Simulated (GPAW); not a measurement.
# Quasiparticle renormalisation factor Z near the gap of rock-salt NaI from a single-pole model of screening

When an electron is removed from NaI or added to it, the other electrons respond, and part of the spectral weight leaves the quasiparticle peak for satellites. The fraction that stays is $Z$. The same factor scales the correction that a one-shot $GW$ calculation makes to a Kohn–Sham level, so an error in $Z$ passes directly into computed band gaps. We ask how large $Z$ is near the gap if only the valence density and the electronic dielectric constant $\varepsilon_\infty$ are known.

## From the screened interaction to Z

Expanding the self-energy to first order about the band energy gives

$$Z=\frac{1}{1-\Sigma'},\qquad \Sigma'=\frac{\partial\,\mathrm{Re}\,\Sigma}{\partial E}.$$

Bare exchange does not depend on energy, so only the correlation part $\Sigma^c$ contributes to the slope.

The first approximation treats the crystal as homogeneous and gives the screening one pole at each wavenumber:

$$\varepsilon^{-1}(q,\omega)-1=\frac{\omega_p^2}{\omega^2-\tilde\omega_q^2},\qquad \tilde\omega_q=\frac{\omega_p}{\sqrt{1-1/\varepsilon(q)}}.$$

The numerator gives the correct high-frequency limit, and the static limit fixes $\tilde\omega_q$.

The second approximation is an interpolation for the static screening:

$$\varepsilon(q)=1+\left[\frac{1}{\varepsilon_\infty-1}+\frac{q^2}{q_{TF}^2}+\left(\frac{\hbar^2q^2/2m_0}{\hbar\omega_p}\right)^2\right]^{-1}.$$

The first term in the bracket represents the gap, the second Thomas–Fermi screening, and the third the free recoil that dominates at large $q$.

Convolution of this interaction with the Green function gives $\Sigma^c$ poles at $\varepsilon'-\hbar\tilde\omega_q$ for filled states $\varepsilon'$ and at $\varepsilon'+\hbar\tilde\omega_q$ for empty ones. Each has the weight $v(q)(1-1/\varepsilon)\hbar\tilde\omega_q/2$, multiplied by a squared matrix element. At a band edge both kinds give a negative slope, with denominator $(\hbar\tilde\omega_q+|\varepsilon'-\varepsilon|)^2$.

The third approximation replaces $|\varepsilon'-\varepsilon|$ by the free recoil $\hbar^2q^2/2m_0$. The matrix elements then sum to one by closure. With $v(q)=4\pi e^2/q^2$, where $e^2$ stands for $e^2/4\pi\varepsilon_0$, the angular integration leaves

$$-\Sigma'=\frac{2e^2}{\pi}\int_0^\infty f(q)\,dq,\qquad f(q)=\frac{(1-1/\varepsilon)\,\hbar\tilde\omega_q}{2\left(\hbar\tilde\omega_q+\hbar^2q^2/2m_0\right)^2}.$$

## Numbers for NaI

The cell volume is measured, while $\varepsilon_\infty$ is computed in the local-density approximation (LDA). Starting structures of one or more of the runs came from the Crystallography Open Database.

| quantity | symbol | value | unit | origin |
| --- | --- | --- | --- | --- |
| volume of the cell | $V$ | 67.8 | Å³ | from the cell |
| valence electrons in the cell: 1 Na × 1 + 1 I × 7 | $N$ | 8 | – | counted from the periodic table |
| origin of the cell | $\text{cell}$ | measured (diffraction) | – | structure |
| k-point mesh of the calculation | $\mathbf{k}$ | 4×4×4 | – | setting of the run |
| electronic dielectric constant with local fields from a separate response run (16×16×16 mesh), mean | $\varepsilon_\infty$ | 3.191 | – | computed [1] |
| Kohn-Sham gap on the mesh | $E_g$ | 3.345 | eV | computed [2] |
| frequency treatment of the reference | $\omega$ | full frequency, Hilbert transform | – | setting of the run |

[1] Computed: GPAW 26.7.0, DFT, LDA, plane-wave PAW (GPAW data sets), scalar-relativistic, linear-response TDDFT, optical limit.

[2] Computed: GPAW 26.7.0, G0W0 on LDA, plane waves, PAW.

Constants: $\hbar^2/2m_0$ = 3.81 eV Å²; $e^2/4\pi\varepsilon_0$ = 14.4 eV Å; $a_B$ = 0.52918 Å.

The valence density is

$$n=\frac{N}{V}=\frac{8}{67.80\ \text{Å}^3}=0.1180\ \text{Å}^{-3}.$$

The free-electron plasma energy follows, with $8\pi n=2.966\ \text{Å}^{-3}$:

$$\hbar\omega_p=\sqrt{8\pi n\,\frac{e^2}{4\pi\varepsilon_0}\,\frac{\hbar^2}{2m_0}}=\sqrt{2.966\times14.400\times3.8100}\ \text{eV}=12.76\ \text{eV}.$$

For the Thomas–Fermi wavenumber, $3\pi^2n=3.494\ \text{Å}^{-3}$ and $\pi a_B=1.662\ \text{Å}$, so

$$q_{TF}=\sqrt{\frac{4(3\pi^2n)^{1/3}}{\pi a_B}}=\sqrt{\frac{4\times3.494^{1/3}}{1.662}}\ \text{Å}^{-1}=1.911\ \text{Å}^{-1}.$$

The integral is evaluated by the midpoint rule with intervals of $0.5\ \text{Å}^{-1}$. At the first midpoint, $q=0.25\ \text{Å}^{-1}$, the recoil is $3.81\times0.25^2=0.238$ eV. The screening there is

$$\varepsilon=1+\left[\frac{1}{3.191-1}+\frac{0.25^2}{1.911^2}+\left(\frac{0.238}{12.76}\right)^2\right]^{-1},\qquad \frac1\varepsilon=0.322,$$

and the pole energy and integrand are

$$\hbar\tilde\omega_q=\frac{12.76}{\sqrt{1-0.322}}\ \text{eV}=15.5\ \text{eV},\qquad f=\frac{(1-0.322)\times15.5}{2(15.5+0.238)^2}\ \text{eV}^{-1}=0.0212\ \text{eV}^{-1}.$$

The other rows are obtained in the same way.

model screening and integrand at the centres of intervals of 0.5 1/Å (from the model's formulas):

| q (1/Å) | 1/ε | ħω̃ (eV) | recoil (eV) | integrand (1/eV) |
| --- | --- | --- | --- | --- |
| 0.25 | 0.322 | 15.5 | 0.238 | 0.0212 |
| 0.75 | 0.390 | 16.3 | 2.14 | 0.0146 |
| 1.25 | 0.524 | 18.5 | 5.95 | 0.00736 |
| 1.75 | 0.681 | 22.6 | 11.7 | 0.00307 |
| 2.25 | 0.805 | 28.9 | 19.3 | 0.00121 |
| 2.75 | 0.884 | 37.5 | 28.8 | 4.95×10⁻⁴ |
| 3.25 | 0.930 | 48.2 | 40.2 | 2.16×10⁻⁴ |
| 3.75 | 0.956 | 60.8 | 53.6 | 1.02×10⁻⁴ |
| 4.25 | 0.972 | 76.3 | 68.8 | 5.07×10⁻⁵ |

The last column adds up to $\sum f=0.0483\ \text{eV}^{-1}$. About three quarters of this comes from the first two intervals, so long-wave screening largely decides the result. Multiplication by the interval width and the prefactor gives

$$-\Sigma'=\frac{2\times14.400}{\pi}\times0.0483\times0.5=0.221,$$

$$Z=\frac{1}{1+0.221}=0.819.$$

The long-wave limit of the pole also places the plasmon satellite below a valence peak, if the satellite is taken to be displaced by one plasmon energy. This distance is a prediction of the model and is not compared with a reference here:

$$\hbar\tilde\omega_0=\frac{12.76}{\sqrt{1-1/3.191}}\ \text{eV}=15.4\ \text{eV}.$$

## How far the estimate can be trusted

The reference is a full-frequency $G_0W_0$ calculation on LDA states, not a measurement.

| quantity | estimate | reference | unit | estimate less reference |
| --- | --- | --- | --- | --- |
| Z, against G₀W₀ at the valence-band top | 0.819 | 0.804 (a) | – | +0.015 (+1.9 %) |
| Z, against the conduction-band bottom | 0.819 | 0.833 (a) | – | −0.014 (−1.7 %) |
| slope, against the mean of the two edges | 0.221 | 0.222 (a) | – | −0.0010 (−0.5 %) |

(a) Full calculation, as in [2].

The estimate lies between the two edges, 0.015 above the valence value and 0.014 below the conduction value. A homogeneous model has only one $Z$ to offer and cannot reproduce this splitting. The valence top consists of iodine p states, the conduction bottom of a light, s-like band. Closure and free recoil treat both alike, so the model contains neither the real band energies nor the shapes of the orbitals, on which the splitting depends. The energies alone can matter: at $q=0.75\ \text{Å}^{-1}$, removing the recoil altogether would raise the integrand by more than a quarter.

The mean slope agrees with the reference to about 0.5 %, which is better than the model earns. Suppose the true screening at one $q$ is spread over excitation energies $E$, with shares of the static response that add up to one. The high-frequency limit then fixes $\langle E^2\rangle=(\hbar\tilde\omega_q)^2$. Where recoil is negligible, the slope is proportional to $\langle1/E\rangle$, and

$$\left\langle\frac1E\right\rangle\ \ge\ \frac{1}{\sqrt{\langle E^2\rangle}}=\frac{1}{\hbar\tilde\omega_q}.$$

A single pole therefore gives the smallest slope compatible with the two limits, and pushes $Z$ towards one. In NaI the interband excitations begin near the Kohn–Sham gap of 3.345 eV, far below the pole, so some deficit is certain. Something else must offset it. The interpolated $\varepsilon(q)$ and the free recoil are candidates within the model; another is the reference itself, whose $4\times4\times4$ mesh samples the important small wavenumbers coarsely. This comparison cannot separate them.

The reference also treats the Na 2p electrons as valence, whereas the density used here leaves them out. They are tightly bound and add screening mainly at large $q$, where the integrand is small, so their effect on $Z$ should be minor.

The comparison does not test $\varepsilon_\infty$, because the reference also builds its screening from LDA states. LDA usually makes this constant somewhat too large. At small $q$ the integrand varies as $(1-1/\varepsilon)^{3/2}/\omega_p$, so lowering $\varepsilon_\infty$ by 10 % would raise $Z$ by at most about 0.01.

For NaI, then, density and dielectric constant are enough to put $Z$ near 0.82, with slightly more than four fifths of the weight in the quasiparticle peak. They are not enough to tell the two band edges apart.

## A neighbouring quantity

The same pole predicts the energy-loss spectrum of fast electrons: a single sharp line at $\hbar\tilde\omega_q$ that moves upward with momentum transfer. Measuring that spectrum would test the position of the pole separately from its weight. The strength found between the gap and the main peak would show directly how much low-energy screening the single pole leaves out.

Measured cost of this study's runs, whether or not they are used above (GPAW, LDA, NaI, 2 atoms, cutoff 450 eV), on shared hosts:

| run | k-mesh | bands | screening cutoff | frequencies | local-field cutoff | hardware | wall time |
| --- | --- | --- | --- | --- | --- | --- | --- |
| SCF | 6×6×6 | – | – | – | – | 4 MPI ranks of Arm Neoverse V2 | 3.5 s |
| states at fixed density | 4×4×4 | 445 | – | – | – | 4 MPI ranks of Arm Neoverse V2 | 9.2 s |
| G0W0 | 4×4×4 | 202 | 120 eV | full frequency | – | 4 MPI ranks of Arm Neoverse V2 | 83 s |
| SCF | 6×6×6 | – | – | – | – | 1 thread of Arm Neoverse V1 | 5.5 s |
| states at fixed density | 16×16×16 | – | – | – | – | 1 thread of Arm Neoverse V1 | 4.4 min |
| dielectric function | 16×16×16 | – | – | – | 50 eV | 1 thread of Arm Neoverse V1 | 30 s |

Each time is that of one step. Some steps read the files of earlier runs, which need not all be listed here.
